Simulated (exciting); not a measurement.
Consider CsCdF3, space group Pm-3m.

```
Cs Cd F
1.0
     4.48681    0.00000    0.00000
     0.00000    4.48681    0.00000
     0.00000    0.00000    4.48681
Cs Cd F
1 1 3
Direct
  0.00000 0.00000 0.00000
  0.50000 0.50000 0.50000
  0.50000 0.50000 0.00000
  0.50000 0.00000 0.50000
  0.00000 0.50000 0.50000
```

Absorber: atom 2, with 6 F at 2.24 Å (octahedral, site symmetry m-3m). Method: exciting, all-electron LAPW+lo, LDA, exchange and screened direct term (singlet BSE), 3×3×3 shifted k points, 44 conduction bands, |G+q| up to 3 bohr⁻¹ (2 in the exchange term), full RPA screening with nempty = 72, Lorentzian half width 1.25 eV.

Q: What does the Cd L₃ spectrum look like, and is there a bound core exciton?

Bound core exciton? Yes on this mesh: the first bright state (over 5 % of the brightest) lies at -1.68 eV from the Kohn–Sham onset and at -2.30 eV from the lowest bare transition of its own mesh. Maxima (height): -1.6 eV (0.18), 5.9 eV (0.50), 10.6 eV (0.73), 16.2 eV (0.96) and 23.8 eV (1.00).

Energy from the Kohn–Sham onset, core level to the lowest empty state found on the meshes used; Im ε in relative units:

| E (eV) | Im ε |
| --- | --- |
| -7.0 | 0.03 |
| -6.5 | 0.03 |
| -6.0 | 0.03 |
| -5.5 | 0.04 |
| -5.0 | 0.04 |
| -4.5 | 0.05 |
| -4.0 | 0.06 |
| -3.5 | 0.07 |
| -3.0 | 0.10 |
| -2.5 | 0.13 |
| -2.0 | 0.16 |
| -1.5 | 0.18 |
| -1.0 | 0.16 |
| -0.5 | 0.15 |
| 0.0 | 0.14 |
| 0.5 | 0.15 |
| 1.0 | 0.16 |
| 1.5 | 0.17 |
| 2.0 | 0.17 |
| 2.5 | 0.18 |
| 3.0 | 0.20 |
| 3.5 | 0.24 |
| 4.0 | 0.29 |
| 4.5 | 0.36 |
| 5.0 | 0.43 |
| 5.5 | 0.49 |
| 6.0 | 0.50 |
| 6.5 | 0.48 |
| 7.0 | 0.48 |
| 7.5 | 0.51 |
| 8.0 | 0.56 |
| 8.5 | 0.61 |
| 9.0 | 0.64 |
| 9.5 | 0.67 |
| 10.0 | 0.70 |
| 10.5 | 0.73 |
| 11.0 | 0.72 |
| 11.5 | 0.68 |
| 12.0 | 0.65 |
| 12.5 | 0.65 |
| 13.0 | 0.66 |
| 13.5 | 0.70 |
| 14.0 | 0.76 |
| 14.5 | 0.82 |
| 15.0 | 0.89 |
| 15.5 | 0.94 |
| 16.0 | 0.96 |
| 16.5 | 0.96 |
| 17.0 | 0.93 |
| 17.5 | 0.87 |
| 18.0 | 0.79 |
| 18.5 | 0.72 |
| 19.0 | 0.70 |
| 19.5 | 0.72 |
| 20.0 | 0.75 |
| 20.5 | 0.79 |
| 21.0 | 0.83 |
| 21.5 | 0.84 |
| 22.0 | 0.84 |
| 22.5 | 0.87 |
| 23.0 | 0.93 |
| 23.5 | 0.99 |
| 24.0 | 0.99 |

With 27 k points the binding energies are rough, and fine structure above the first lines is partly noise of the mesh. Exchange and the short-range direct term aren't converged in the kernel cutoff. The zero comes from the unshifted 3×3×3 ground-state mesh; it is exact only where the band minimum lies on that mesh. The conduction states carry no spin here, so the exchange coupling to the spinor core hole is only partly held. This core level is treated alone, with no coupling to its spin–orbit partner. The Kohn–Sham onset, 3465 eV, is no photon energy (tabulated edge of the element: 3538 eV): the scale needs a rigid shift. Bands and screening come from semilocal DFT, whose small gap overscreens. Vibrations and energy-dependent lifetimes are left out. The structure is a Materials Project entry, computed there, and may be a hypothetical form.

Measured cost of this study's runs, whether or not they are used above (exciting, LDA, LAPW, CsCdF3, 5 atoms, k-mesh 3×3×3), all on 4 MPI ranks of Intel Xeon at 2.70GHz, shared host:

| run | empty bands | runs | wall time |
| --- | --- | --- | --- |
| SCF | – | 2 | 45 to 46 s each |
| core-level BSE | 44 | 1 | 20 min |

Each time is that of one step. Some steps read the files of earlier runs, which need not all be listed here.

[Banner, clock and machine lines of the logs are left out without a mark of their own.]

[Logs are printed without paths, hosts, clocks, repeated set-up lines and the standing remarks that a program may print on its own settings, such as how far it seeks lower states.]

[Hosts, paths, dates, database ids (printed as entryN), source tags and the programs' standing remarks are cut or masked in the printed files.]
